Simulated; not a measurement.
# Ga_i (6-fold void) in AlGaN2 (P3m1), charge 0, part 2 of 2

Aim: the structure, spin and electronic states of Ga_i (6-fold void) in AlGaN2 (P3m1) with charge 0. The model is a cell of 72 host atoms with 1 Ga put in.

Plane-wave PAW DFT, PBEsol; relaxation and single points of a defect supercell.

So far: The structure; Relaxing the atoms, PBEsol.

**3. Single point**

Level of this step: plane-wave PAW DFT, PBEsol; single point of a neutral defect supercell on the structure relaxed with PBEsol.

Defect states can disperse in a cell of this size, so the energy is taken again at a 2×2×2 shifted mesh, on the relaxed structure. This run also reports how far each state near the gap is spread, and the spin density at the nuclei.

The sampling is now a 2×2×2 shifted mesh.

File q0_M1.point/input.yaml:

```yaml
crystal:
  checkpoint: "../q0_M1.relax.run"
  host: checkpoint
basis:
  ecutwfc: 420
  xc_grid: 2
hamiltonian:
  xc: pbesol
kpoints:
  mp_grid: { grid: [2, 2, 2], shift: [0.5, 0.5, 0.5] }
magnetization:
  spin_polarized: true
  initial_magnetization: 1
  spin_locking: { lock_magnetization: hard }
scf:
  occupations: { method: fermi_dirac, width: 0.01 }
  max_iter: 60
output:
  forces: true
  eigenvalues: true
  charged_corrections:
    epsilon: [5.11, 5.11, 5.28]
    static_epsilon: [9.11, 9.11, 10.27]
    defect_position: [0.209209, 0.271271, 0.152244]
  eigenstates: { localisation: true }
  populations: true
  efg: {}
checkpoint:
  read: "../q0_M1.relax.run"
  write: "../q0_M1.point.run"
  compress: false
  write_wavefunctions: false
  write_every: 100000
```

On the command line:

```bash
> dft run input.yaml --threads 4 --pin off --max-ram 7536MiB --backend cpu --events-out ev --progress --plain --runs-dir out
```

Numbers of over 12 decimals in the logs are rounded to 6 here.

Log:

```text
[...]
crystal.checkpoint: the structure is that of <dir>, a `relax` run, at its step 18: its result, under pbesol at a charge of 0 e; 73 atoms read, 0 with a starting moment; crystal.structure_sha256 for this input is
[...]
Crystal: 73 atoms, lattice volume = 786.622 Å³
Basis set: ecut = 420 eV, 15335 PW (Γ), exchange–correlation on 128×128×144 points (8 copies of the dense FFT grid, shifted against one another)
Bands: 314, of which v1, the nominal top of the filled ones, is band 241 counted from 1 (240 counted from 0)
Symmetry: 1 space group operations
[...]
k-points: 4 of 8 (time reversal used)
[...]
Starting moments: Σ|m| = 1 μB on 73 of 73 sites; this step starts from the density that it was given
[...]
SCF iter   9: F=-94252.419804 eV  HF=-94252.419804 eV  |F-HF|=9.31e-9  |Δ(HF+E_count)|=   1.28e-8  Δρ=5.31e-7 (↑5.31e-7 ↓5.07e-7)  dr2=7.61e-9  dr2_m=5.97e-11  M=1.000 μB ∫|m|=1.062 μB  ethr=3.59e-12  ⟨swp⟩=3.0  Hψ=6247  notcnv=0
SCF 1 converged in 9 iterations: F = -94252.419804 eV  dr2 = 7.61e-9
[...]
SCF converged after 9 iterations
Stability checked in part: among states of this total moment the steps that led to this state did not find it unstable. No probe was made; neither looks for a lower state of another moment (fixed_total_moment; see scf.lower_state_search)
Magnetization: 1.0000 μB (241.0000 up, 240.0000 down)
Absolute magnetization: 1.0657 μB (∫|ρ↑−ρ↓|, with the PAW one-centre terms)
[...]
Per-site moments (μB) at R_I (Å): [(0.000890102, 0.774909), (0.00599782, 0.795443), (0.039182, 0.783513), [... 70 left out ...]
Free energy (F): -94252.419804 eV
[...]
Internal energy: -94252.419804 eV  (E = F + TS)
E sigma→0 (E₀):  -94252.419804 eV
Fermi energy:    11.874869 (↑ 11.992840, ↓ 11.269391) eV
[...]
--- Forces (eV/Å), atoms counted from 1 ---
  atom   1  Al     0.00527539    -0.02179410     0.00678751
  atom   2  Ga    -0.03323359     0.00056059    -0.03257630
  atom   3  N      0.00694586    -0.02685361    -0.08764498
  [... 1 atom left out ...]
  atom   5  Al     0.08048546    -0.00717328     0.01198032
  [... 4 atoms left out ...]
  atom  10  Ga    -0.02316324    -0.00133888     0.02230218
  atom  11  N     -0.02181781     0.03945660    -0.06405657
  [... 24 atoms left out ...]
  atom  36  N      0.01766069     0.01625094     0.00127965
  atom  37  Al     0.01681283    -0.05965558     0.03148575
  [... 12 atoms left out ...]
  atom  50  Ga     0.00678315    -0.02167629     0.03855365
  atom  51  N     -0.05058705     0.09428011     0.02055010
  [... 21 atoms left out ...]
  atom  73  Ga     0.00563496    -0.02834422     0.06843723
  max |Σ_I F_I| component: 4.17e-5 eV/Å
--- PAW observables at the nuclei: V_zz in 10²¹ V/m², potentials from the cell's mean, atoms counted from 1 ---
  [... 2 lines on atoms farther from the defect left out ...]
  atom   2  Ga V_zz =    +5.102110   η = 0.5578   by run symmetry: allowed
            electrostatic potential = -4133.820037 V   contact ρ = 187029.217591 e/Å³   contact ρ_s (e/Å³): all electrons +0.228649, valence +0.228193
  atom   3  N  V_zz =    +1.343911   η = 0.7949   by run symmetry: allowed
[...]
atom   5  Al V_zz =    +0.462550   η = 0.4878   by run symmetry: allowed
[...]
atom  10  Ga V_zz =    -6.831422   η = 0.1114   by run symmetry: allowed
[...]
atom  11  N  V_zz =    -2.507861   η = 0.2259   by run symmetry: allowed
[...]
atom  36  N  V_zz =    -3.056862   η = 0.5164   by run symmetry: allowed
[...]
atom  37  Al V_zz =    -2.392415   η = 0.6924   by run symmetry: allowed
[...]
atom  50  Ga V_zz =    +4.843642   η = 0.6991   by run symmetry: allowed
[...]
atom  51  N  V_zz =    +1.393718   η = 0.7141   by run symmetry: allowed
[...]
atom  73  Ga V_zz =   +21.114223   η = 0.5224   by run symmetry: allowed
[...]
--- Band table (eV; the first three rows and the last of 8) ---
[...]
[... further k-points left out ...]
--- Löwdin populations: 73 sites ---
  site symbol       q [e]    m [muB]
     0     Al      1.8992     0.0054
     1     Ga     12.2958     0.0204
     2      N      5.8944     0.0507
  [... 1 atom left out ...]
     4     Al      1.9054    -0.0010
  [... 4 atoms left out ...]
     9     Ga     12.4672     0.1443
    10      N      5.9103     0.0309
  [... 24 atoms left out ...]
    35      N      5.7852     0.0405
    36     Al      1.9017    -0.0015
  [... 12 atoms left out ...]
    49     Ga     12.3047     0.0280
    50      N      5.9036     0.0689
  [... 21 atoms left out ...]
    72     Ga     12.8194     0.3191
  spilling = 0.004017 (of n_electrons = 481.000000)
```

The job ended after 3.4 min (4 threads of Arm Neoverse V1, shared host; peak memory 4.9 GiB).

Reading the cycles: dr2 is the Hartree energy of the density residual (eV), the measure of convergence; HF is the Harris–Foulkes estimate of the energy, which meets the free energy F at convergence.

Under PBEsol at a 2×2×2 shifted mesh the largest force component on this structure is 0.09 eV/Å.

From eigenstates.tsv, first k-point; energies on the run's zero. The participation number counts the atoms that a state is spread over, of 73; bands count from 0.

| spin | band | energy (eV) | occupation | participation | largest share on | share |
| --- | --- | --- | --- | --- | --- | --- |
| down | 234 | 8.181 | 1.00 | 35.6 | N64 | 0.07 |
| down | 235 | 8.248 | 1.00 | 36.1 | N40 | 0.08 |
| down | 236 | 8.283 | 1.00 | 40.6 | N32 | 0.05 |
| down | 237 | 8.385 | 1.00 | 40.5 | N12 | 0.05 |
| down | 238 | 8.482 | 1.00 | 29.5 | N12 | 0.07 |
| down | 239 | 10.481 | 1.00 | 8.6 | Ga73 | 0.23 |
| down | 240 | 12.057 | 0.00 | 12.7 | Ga73 | 0.20 |
| down | 241 | 12.556 | 0.00 | 13.4 | Ga73 | 0.23 |
| down | 242 | 12.953 | 0.00 | 60.9 | Ga14 | 0.04 |
| down | 243 | 13.343 | 0.00 | 56.8 | Al13 | 0.04 |
| down | 244 | 13.476 | 0.00 | 59.7 | Al37 | 0.04 |
| up | 235 | 8.234 | 1.00 | 37.0 | N40 | 0.08 |
| up | 236 | 8.269 | 1.00 | 40.6 | N32 | 0.05 |
| up | 237 | 8.370 | 1.00 | 40.7 | N60 | 0.05 |
| up | 238 | 8.462 | 1.00 | 31.4 | N12 | 0.07 |
| up | 239 | 10.318 | 1.00 | 8.8 | Ga73 | 0.22 |
| up | 240 | 11.665 | 1.00 | 11.3 | Ga73 | 0.22 |
| up | 241 | 12.460 | 0.00 | 12.9 | Ga73 | 0.23 |
| up | 242 | 12.931 | 0.00 | 61.1 | Ga14 | 0.03 |
| up | 243 | 13.314 | 0.00 | 57.0 | Al13 | 0.04 |
| up | 244 | 13.444 | 0.00 | 59.5 | Al37 | 0.04 |
| up | 245 | 13.590 | 0.00 | 62.1 | N19 | 0.03 |

Under PBEsol at the first k-point of a 2×2×2 shifted mesh, the highest filled state is spin up, spread over 11 of 73 atoms, and the lowest empty one, 0.39 eV above it, is spin down, spread over 13 of 73 atoms.

Valence electrons by atom (Löwdin), nearest atoms first, with the excess over far atoms of the same element, which can also hold differences between inequivalent host sites (the log counts sites from 0):

| atom | distance from the centre (Å) | electrons | excess |
| --- | --- | --- | --- |
| Ga73 | 0.81 | 12.819 | 0.552 |
| Ga2 | 1.85 | 12.296 | 0.029 |
| N3 | 1.91 | 5.894 | 0.029 |
| Al37 | 2.16 | 1.902 | 0.000 |
| N36 | 2.21 | 5.785 | -0.080 |
| N11 | 2.27 | 5.910 | 0.045 |
| Ga10 | 2.48 | 12.467 | 0.200 |
| Ga50 | 2.76 | 12.305 | 0.038 |

The largest moments in the atoms' spheres: N44 0.05, N51 0.05, Ga73 0.04, N3 0.04, Ga10 0.03, N36 0.03 μB.

Isotropic hyperfine couplings from the contact spin densities (Fermi contact term with core polarisation, no dipolar part), the largest:

| atom | isotope | distance from the centre (Å) | contact spin density (e/Å³) | A (MHz) |
| --- | --- | --- | --- | --- |
| Ga10 | 69Ga | 2.48 | 4.88 | 777.8 |
| Ga73 | 69Ga | 0.81 | 1.26 | 200.7 |
| Ga50 | 69Ga | 2.76 | 0.447 | 71.3 |
| N51 | 14N | 2.88 | 0.786 | 37.6 |
| Ga2 | 69Ga | 1.85 | 0.229 | 36.5 |
| Al53 | 27Al | 4.75 | 0.204 | 35.3 |
| Al29 | 27Al | 3.69 | 0.189 | 32.6 |
| N3 | 14N | 1.91 | 0.634 | 30.3 |
| N44 | 14N | 3.97 | 0.516 | 24.7 |
| Ga66 | 69Ga | 4.22 | 0.126 | 20.1 |

**4. Summary of results**

```json
{
  "charge": "0",
  "total moment": "1.00 μB, locked in the input",
  "energy gained in the first finished relaxation of this state as set up": "10.86 eV, from the start as set up",
  "largest displacement from the places given at the start": "0.85 Å",
  "neighbours of Ga73": "N 1.88, Ga 2.19, Al 2.48, Al 2.48, Ga 2.52, Ga 2.55, N 2.56, N 2.60 Å",
  "highest filled state at the first k-point": "spin up, spread over 11 of 73 atoms",
  "lowest empty state at the first k-point": "0.39 eV above it, spin down, spread over 13 of 73 atoms",
  "largest contact hyperfine coupling": "778 MHz (69Ga, Ga10)"
}
```

What this shows: At charge 0 the cell relaxes by 10.86 eV from its start (a figure that depends in part on that start) in its first finished relaxation; after the last one (PBEsol) atoms stand up to 0.85 Å from the places given at the start; at the first k-point the highest filled state is spread over 11 of 73 atoms and the lowest empty one lies 0.39 eV above it. place-levels (PBEsol) holds charge 0 at 1 μB, and puts (+1/0) at 3.26 eV above the valence top, with a gap of 2.82 eV. The energy fell by 10.859 eV from the randomly displaced start; against the sites as typed, Ga10 ends farthest off, by 0.85 Å, once the mean shift is taken out. Ga73 ends 0.81 Å from where it was put, so the defect's name tells the start alone. Limits: PBEsol makes the gap too small and tends to spread out bound carriers.

[Logs are printed without paths, hosts, clocks, repeated set-up lines and the standing remarks that a program may print on its own settings, such as how far it seeks lower states.]

[Hosts, paths, dates, database ids (printed as entryN), source tags and the programs' standing remarks are cut or masked in the printed files.]

[A defect's name tells the site on which it was built; relaxed atoms can leave that site.]

[For some hosts the program warned that the k-mesh of the response run may be too coarse for force constants and the static dielectric constant; such warnings are not shown here.]
